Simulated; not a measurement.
# Sr4P2O (I4/mmm): the host for defect calculations, part 2 of 2

Aim: the runs on the perfect crystal Sr4P2O (I4/mmm) that a defect calculation needs first.

Plane-wave PAW DFT, PBEsol; single point of the host's primitive cell on a dense mesh (the session's first sound run).

So far: The starting structure; Primitive cell on a dense mesh; Self-consistent run.

## Step 4: Defect free supercell relaxed from displaced atoms

This step: plane-wave PAW DFT, PBEsol; relaxation of the defect-free supercell from random displacements, a test of the host's stability.

The input, pristine.rattled/input.yaml:

```yaml
crystal:
  lattice:
    - [9.5210475814, 0.0, 0.0]
    - [0.0, 9.5210475814, 0.0]
    - [0.0, 0.0, 15.8223183528]
  atoms:
    - { symbol: Sr, position: [0.0, 0.0, 0.6751251326] }
    - { symbol: Sr, position: [0.25, 0.25, 0.1751251326] }
    - { symbol: Sr, position: [0.0, 0.0, 0.3248748674] }
    - { symbol: Sr, position: [0.25, 0.25, 0.8248748674] }
    - { symbol: Sr, position: [0.0, 0.25, 0.0] }
    - { symbol: Sr, position: [0.25, 0.0, 0.5] }
    - { symbol: Sr, position: [0.0, 0.25, 0.5] }
    - { symbol: Sr, position: [0.25, 0.0, 0.0] }
    - { symbol: P, position: [0.0, 0.0, 0.8650906615] }
    - { symbol: P, position: [0.25, 0.25, 0.3650906615] }
    - { symbol: P, position: [0.0, 0.0, 0.1349093385] }
    - { symbol: P, position: [0.25, 0.25, 0.6349093385] }
    - { symbol: O, position: [0.0, 0.0, 0.5] }
    - { symbol: O, position: [0.25, 0.25, 0.0] }
    - { symbol: Sr, position: [0.0, 0.5, 0.6751251326] }
    - { symbol: Sr, position: [0.25, 0.75, 0.1751251326] }
    - { symbol: Sr, position: [0.0, 0.5, 0.3248748674] }
    - { symbol: Sr, position: [0.25, 0.75, 0.8248748674] }
    - { symbol: Sr, position: [0.0, 0.75, 0.0] }
    - { symbol: Sr, position: [0.25, 0.5, 0.5] }
    - { symbol: Sr, position: [0.0, 0.75, 0.5] }
    - { symbol: Sr, position: [0.25, 0.5, 0.0] }
    - { symbol: P, position: [0.0, 0.5, 0.8650906615] }
    - { symbol: P, position: [0.25, 0.75, 0.3650906615] }
    - { symbol: P, position: [0.0, 0.5, 0.1349093385] }
    - { symbol: P, position: [0.25, 0.75, 0.6349093385] }
    - { symbol: O, position: [0.0, 0.5, 0.5] }
    - { symbol: O, position: [0.25, 0.75, 0.0] }
    - { symbol: Sr, position: [0.5, 0.0, 0.6751251326] }
    - { symbol: Sr, position: [0.75, 0.25, 0.1751251326] }
    - { symbol: Sr, position: [0.5, 0.0, 0.3248748674] }
    - { symbol: Sr, position: [0.75, 0.25, 0.8248748674] }
    - { symbol: Sr, position: [0.5, 0.25, 0.0] }
    - { symbol: Sr, position: [0.75, 0.0, 0.5] }
    - { symbol: Sr, position: [0.5, 0.25, 0.5] }
    - { symbol: Sr, position: [0.75, 0.0, 0.0] }
    - { symbol: P, position: [0.5, 0.0, 0.8650906615] }
    - { symbol: P, position: [0.75, 0.25, 0.3650906615] }
    - { symbol: P, position: [0.5, 0.0, 0.1349093385] }
    - { symbol: P, position: [0.75, 0.25, 0.6349093385] }
    - { symbol: O, position: [0.5, 0.0, 0.5] }
    - { symbol: O, position: [0.75, 0.25, 0.0] }
    - { symbol: Sr, position: [0.5, 0.5, 0.6751251326] }
    - { symbol: Sr, position: [0.75, 0.75, 0.1751251326] }
    - { symbol: Sr, position: [0.5, 0.5, 0.3248748674] }
    - { symbol: Sr, position: [0.75, 0.75, 0.8248748674] }
    - { symbol: Sr, position: [0.5, 0.75, 0.0] }
    - { symbol: Sr, position: [0.75, 0.5, 0.5] }
    - { symbol: Sr, position: [0.5, 0.75, 0.5] }
    - { symbol: Sr, position: [0.75, 0.5, 0.0] }
    - { symbol: P, position: [0.5, 0.5, 0.8650906615] }
    - { symbol: P, position: [0.75, 0.75, 0.3650906615] }
    - { symbol: P, position: [0.5, 0.5, 0.1349093385] }
    - { symbol: P, position: [0.75, 0.75, 0.6349093385] }
    - { symbol: O, position: [0.5, 0.5, 0.5] }
    - { symbol: O, position: [0.75, 0.75, 0.0] }
basis:
  ecutwfc: 420
  xc_grid: 2
hamiltonian:
  xc: pbesol
kpoints:
  mp_grid: { grid: [1, 1, 1], shift: [0.25, 0.25, 0.25] }
scf:
  occupations: { method: fermi_dirac, width: 0.01 }
  max_iter: 80
output:
  forces: true
relax:
  f_tol: 0.01
  max_steps: 120
  random_displacement: { amplitude: 0.08, seed: 8760 }
checkpoint:
  write: "../pristine.rattled.run"
  compress: false
  write_wavefunctions: false
  write_every: 100000
```

The run is started by

```console
dft run input.yaml --threads 4 --pin off --max-ram 7536MiB --backend cpu --events-out ev --progress --plain --runs-dir out
```

Numbers of over 12 decimals in the logs are rounded to 6 here.

Output:

```text
[...]
Crystal: 56 atoms, lattice volume = 1434.299 Å³
Basis set: ecut = 420 eV, 28029 PW (Γ), exchange–correlation on 128×128×216 points (8 copies of the dense FFT grid, shifted against one another)
Bands: 280, of which v1, the nominal top of the filled ones, is band 224 counted from 1 (223 counted from 0)
Symmetry: 1 space group operations
k-points: 1
[...]
SCF iter   1: F=—  HF=-128146.385361 eV  |F-HF|=—  |Δ(HF+E_count)|=         —  Δρ=7.67e-3  dr2=9.92e-1  ethr=1.77e-3  ⟨swp⟩=14.0  Hψ=2007  notcnv=0  defer=3
[...]
SCF iter   7: F=-128146.153685 eV  HF=-128146.153685 eV  |F-HF|=2.19e-7  |Δ(HF+E_count)|=   7.89e-6  Δρ=1.14e-5  dr2=2.44e-6  ethr=5.58e-10  ⟨swp⟩=5.0  Hψ=940  notcnv=0
SCF 1 converged in 7 iterations: F = -128146.153685 eV  dr2 = 2.44e-6
[...]
relax step   1: F+E_penalty+E_count = -128146.15368515 eV  Δ(F+E_penalty+E_count) = +0.000e0 eV  max|allowed force component| = 1.460e0 eV/Å  Δτ_max = 0.0000 Å  (7 SCF iters, dr2 threshold 2.50e-6 eV, accepted)
[... the SCF cycles and remarks between the steps are left out from here to the last step ...]
relax step   2: F+E_penalty+E_count = -128146.17895271 eV  Δ(F+E_penalty+E_count) = -2.527e-2 eV  max|allowed force component| = 1.034e0 eV/Å  Δτ_max = 0.1983 Å  (7 SCF iters, dr2 threshold 1.00e-4 eV, accepted)
relax step   3: F+E_penalty+E_count = -128147.07190083 eV  Δ(F+E_penalty+E_count) = -8.929e-1 eV  max|allowed force component| = 2.381e-2 eV/Å  Δτ_max = 0.1475 Å  (6 SCF iters, dr2 threshold 6.68e-5 eV, accepted)
relax step   4: F+E_penalty+E_count = -128147.07191500 eV  Δ(F+E_penalty+E_count) = -1.417e-5 eV  max|allowed force component| = 2.394e-2 eV/Å  Δτ_max = 0.0000 Å  (5 SCF iters, accepted)
relax step   5: F+E_penalty+E_count = -128147.09208061 eV  Δ(F+E_penalty+E_count) = -2.017e-2 eV  max|allowed force component| = 2.964e-2 eV/Å  Δτ_max = 0.0712 Å  (8 SCF iters, accepted)
relax step   6: F+E_penalty+E_count = -128147.15841176 eV  Δ(F+E_penalty+E_count) = -6.633e-2 eV  max|allowed force component| = 1.986e-2 eV/Å  Δτ_max = 0.1415 Å  (8 SCF iters, dr2 threshold 8.78e-7 eV, accepted)
relax step   7: F+E_penalty+E_count = -128147.06194815 eV  Δ(F+E_penalty+E_count) = +9.646e-2 eV  max|allowed force component| = 1.370e-1 eV/Å  Δτ_max = 0.1290 Å  (9 SCF iters, dr2 threshold 1.77e-7 eV, rejected (line search))
SCF iter   1: F=—  HF=-128147.272549 eV  |F-HF|=—  |Δ(HF+E_count)|=         —  Δρ=3.84e-3  dr2=3.68e-1  ethr=8.51e-4  ⟨swp⟩=6.0  Hψ=619  notcnv=0  defer=52
[...]
SCF iter   9: F=-128147.161781 eV  HF=-128147.161781 eV  |F-HF|=3.40e-8  |Δ(HF+E_count)|=   2.95e-9  Δρ=2.09e-6  dr2=5.65e-8  ethr=2.23e-11  ⟨swp⟩=5.0  Hψ=893  notcnv=0
SCF 8 converged in 9 iterations: F = -128147.161781 eV  dr2 = 5.65e-8
relax step   8: F+E_penalty+E_count = -128147.16178115 eV  Δ(F+E_penalty+E_count) = -3.369e-3 eV  max|allowed force component| = 2.753e-3 eV/Å  Δτ_max = 0.0249 Å  (9 SCF iters, accepted)
SCF converged after 9 iterations
Free energy (F): -128147.161781 eV
[...]
Internal energy: -128147.161781 eV  (E = F + TS)
E sigma→0 (E₀):  -128147.161781 eV
Fermi energy:    8.168491 eV
[...]
--- Forces (eV/Å), atoms counted from 1 ---
  atom   1  Sr    -0.00084426    -0.00036531     0.00032474
  atom   2  Sr     0.00057116     0.00203944    -0.00079757
  atom   3  Sr     0.00084749     0.00049702    -0.00042201
  atom   4  Sr    -0.00118104    -0.00083408    -0.00102553
  atom   5  Sr     0.00021542     0.00075500     0.00099368
  atom   6  Sr     0.00043444     0.00052149     0.00005384
  atom   7  Sr    -0.00001848    -0.00023416     0.00040300
  atom   8  Sr     0.00044547    -0.00031956     0.00207534
  atom   9  P     -0.00138360    -0.00057916    -0.00140440
  atom  10  P      0.00092539     0.00077490     0.00052276
  atom  11  P      0.00108584     0.00091506    -0.00064401
  atom  12  P     -0.00082334     0.00129515     0.00092559
  atom  13  O     -0.00039334     0.00010261     0.00035845
  atom  14  O      0.00011890     0.00042009     0.00015857
  atom  15  Sr     0.00237845    -0.00001450    -0.00018747
  atom  16  Sr    -0.00092436    -0.00076406     0.00131158
  atom  17  Sr    -0.00213794    -0.00037922    -0.00146843
  atom  18  Sr     0.00049146     0.00219034     0.00091934
  atom  19  Sr     0.00039089    -0.00054671     0.00037153
  atom  20  Sr    -0.00019235     0.00011734    -0.00144868
  atom  21  Sr     0.00039709     0.00011585    -0.00229283
  atom  22  Sr    -0.00011897    -0.00009336    -0.00107945
  atom  23  P     -0.00213943     0.00109763    -0.00009248
  atom  24  P     -0.00170557     0.00072848     0.00205504
  atom  25  P      0.00189294    -0.00086168    -0.00170742
  atom  26  P      0.00192430    -0.00038653     0.00141200
  atom  27  O     -0.00006696     0.00006455     0.00161761
  atom  28  O      0.00009353    -0.00015939    -0.00275291
  atom  29  Sr     0.00173596     0.00188073     0.00081301
  atom  30  Sr     0.00006305    -0.00239230     0.00023262
  atom  31  Sr    -0.00221683    -0.00144213    -0.00091806
  atom  32  Sr     0.00034145     0.00108692    -0.00068648
  atom  33  Sr    -0.00031413    -0.00095807    -0.00148782
  atom  34  Sr    -0.00005073    -0.00073438    -0.00254667
  atom  35  Sr     0.00010270    -0.00068519    -0.00130113
  atom  36  Sr    -0.00032140     0.00010981    -0.00092334
  atom  37  P     -0.00268034     0.00139160    -0.00038417
  atom  38  P     -0.00196424     0.00035205     0.00030331
  atom  39  P      0.00262705    -0.00186235    -0.00086217
  atom  40  P      0.00190482    -0.00089105    -0.00010847
[...]
atom  45  Sr     0.00183285     0.00146716    -0.00092246
  atom  46  Sr    -0.00073890    -0.00217287     0.00098365
  atom  47  Sr    -0.00077782     0.00107891     0.00245399
  atom  48  Sr     0.00031191    -0.00027971     0.00032677
  atom  49  Sr    -0.00038813     0.00085120    -0.00007823
  atom  50  Sr     0.00038741     0.00007467     0.00250724
  atom  51  P     -0.00052718    -0.00212076    -0.00069196
  atom  52  P      0.00112476    -0.00123049     0.00154026
  atom  53  P      0.00088731     0.00154610    -0.00067398
  atom  54  P     -0.00086459    -0.00049887     0.00136812
  atom  55  O     -0.00004512    -0.00000823     0.00094356
  atom  56  O     -0.00009508    -0.00057403    -0.00137421
  max |Σ_I F_I| component: 9.06e-6 eV/Å
--- Relaxed structure (8 steps of the walk, 7 accepted, 0 SCFs on fresh bases) ---
  F+E_penalty+E_count = -128147.16178115 eV   max|allowed force component| = 2.753e-3 eV/Å
  atoms:
    - { symbol: Sr, position: [-0.023839, -0.000769, 0.674638] }
    - { symbol: Sr, position: [0.250879, 0.274959, 0.174399] }
    - { symbol: Sr, position: [0.024245, 0.000965, 0.323958] }
    - { symbol: Sr, position: [0.249827, 0.226410, 0.823433] }
    - { symbol: Sr, position: [0.000426, 0.249312, -0.000118] }
    - { symbol: Sr, position: [0.250355, 0.000831, 0.512319] }
    - { symbol: Sr, position: [-0.000316, 0.250103, 0.499967] }
    - { symbol: Sr, position: [0.251176, 0.000269, 0.012313] }
    - { symbol: P, position: [0.007924, 0.000893, 0.864499] }
    - { symbol: P, position: [0.250051, 0.241988, 0.364517] }
    - { symbol: P, position: [-0.007252, -0.000699, 0.134486] }
    - { symbol: P, position: [0.250681, 0.258600, 0.634282] }
    - { symbol: O, position: [0.000206, 9.164231026594373e-5, 0.500661] }
    - { symbol: O, position: [0.250390, 0.250561, 0.002430] }
    - { symbol: Sr, position: [0.024394, 0.501057, 0.674993] }
    - { symbol: Sr, position: [0.250043, 0.726504, 0.175166] }
    - { symbol: Sr, position: [-0.023658, 0.499160, 0.324331] }
    - { symbol: Sr, position: [0.250740, 0.774561, 0.824487] }
    - { symbol: Sr, position: [0.000364, 0.750882, -0.000756] }
    - { symbol: Sr, position: [0.250390, 0.499364, 0.486772] }
    - { symbol: Sr, position: [0.001091, 0.750097, 0.499121] }
    - { symbol: Sr, position: [0.249609, 0.500220, -0.013145] }
    - { symbol: P, position: [-0.007130, 0.498923, 0.864577] }
    - { symbol: P, position: [0.250123, 0.757840, 0.364590] }
    - { symbol: P, position: [0.007905, 0.501272, 0.134553] }
    - { symbol: P, position: [0.250612, 0.742697, 0.634581] }
    - { symbol: O, position: [0.000289, 0.500096, 0.498941] }
    - { symbol: O, position: [0.250388, 0.750320, -0.001729] }
    - { symbol: Sr, position: [0.524640, 7.10378001328983e-5, 0.674825] }
    - { symbol: Sr, position: [0.749866, 0.225871, 0.174518] }
    - { symbol: Sr, position: [0.476169, 8.042922721036162e-5, 0.324046] }
    - { symbol: Sr, position: [0.750880, 0.273459, 0.823960] }
    - { symbol: Sr, position: [0.500332, 0.250852, -0.000694] }
    - { symbol: Sr, position: [0.750347, -0.000636, 0.486852] }
    - { symbol: Sr, position: [0.501059, 0.250068, 0.499419] }
    - { symbol: Sr, position: [0.749586, -6.576367819185425e-5, -0.013193] }
    - { symbol: P, position: [0.492178, 0.000870, 0.864585] }
    - { symbol: P, position: [0.750425, 0.256777, 0.364433] }
    - { symbol: P, position: [0.508571, -0.000654, 0.134450] }
    - { symbol: P, position: [0.750318, 0.243060, 0.634513] }
    - { symbol: O, position: [0.500445, 9.274913760582175e-5, 0.500044] }
    - { symbol: O, position: [0.750378, 0.249881, 0.000823] }
    - { symbol: Sr, position: [0.476684, 0.500139, 0.675065] }
    - { symbol: Sr, position: [0.750819, 0.773539, 0.175564] }
    - { symbol: Sr, position: [0.524413, 0.500029, 0.324495] }
    - { symbol: Sr, position: [0.750007, 0.725443, 0.824729] }
    - { symbol: Sr, position: [0.500413, 0.749350, -0.000273] }
    - { symbol: Sr, position: [0.750396, 0.500837, 0.512206] }
    - { symbol: Sr, position: [0.499644, 0.750113, 0.499633] }
    - { symbol: Sr, position: [0.751155, 0.499979, 0.012176] }
    - { symbol: P, position: [0.507390, 0.499092, 0.864553] }
    - { symbol: P, position: [0.750296, 0.742296, 0.364723] }
    - { symbol: P, position: [0.493480, 0.501128, 0.134629] }
    - { symbol: P, position: [0.750443, 0.757518, 0.634589] }
    - { symbol: O, position: [0.500550, 0.500094, 0.498384] }
    - { symbol: O, position: [0.750379, 0.749650, -0.003304] }
```

Elapsed: 91 s, on 4 threads of Intel Xeon Platinum 8375C at 2.90GHz (Ice Lake), shared host; peak memory 2.2 GiB; 5.6 min of CPU time.

Step by step:

```
step  energy less that of the first step (eV)  largest force component (eV/Å)
   1                                   0.0000                          1.4605
   2                                  -0.0253                          1.0337
   3                                  -0.9182                          0.0238
   4                                  -0.9182                          0.0239
   5                                  -0.9384                          0.0296
   6                                  -1.0047                          0.0199
   7                                  -0.9083                          0.1370
   8                                  -1.0081                          0.0028
```

Relaxation step 7 was tried and not accepted.

The atoms that moved most (Å, from the sites as typed, ahead of the random displacement, the mean shift of all atoms taken out):

```
atom      dx      dy      dz  length
 Sr2   0.005   0.237  -0.004   0.237
Sr46  -0.004  -0.235   0.005   0.235
Sr18   0.003   0.233   0.001   0.233
Sr29   0.231   0.000   0.003   0.231
 Sr1  -0.231  -0.008   0.000   0.231
Sr30  -0.005  -0.231  -0.002   0.231
Sr31  -0.230   0.000  -0.006   0.231
Sr17  -0.229  -0.009  -0.001   0.229
```

The relaxation ends 18 meV an atom lower than the displaced start, with a largest force component of 0.0028 eV/Å.

## Step 5: Outcome

- symmetric supercell less the displaced and relaxed one: 0.088 eV
- energy an atom at one point at (¼, ¼, ¼) less that on the dense mesh: -0.002 eV

Step 4: The energy fell by 1.008 eV from the randomly displaced start; against the sites as typed, Sr2 ends farthest off, by 0.24 Å, once the mean shift is taken out. The displaced cell ends lower than the symmetric single point and loses symmetry (within 0.06 Å), from a true instability or from the coarse k-points. At these k-points the unrelaxed cell is no safe reference for defect energies. All at zero temperature.

[Logs are printed without paths, hosts, clocks, repeated set-up lines and the standing remarks that a program may print on its own settings, such as how far it seeks lower states.]

[Hosts, paths, dates, database ids (printed as entryN), source tags and the programs' standing remarks are cut or masked in the printed files.]

[Runs of the host that timed out are not shown.]

[For some hosts the program warned that the k-mesh of the response run may be too coarse for force constants and the static dielectric constant; such warnings are not always shown.]
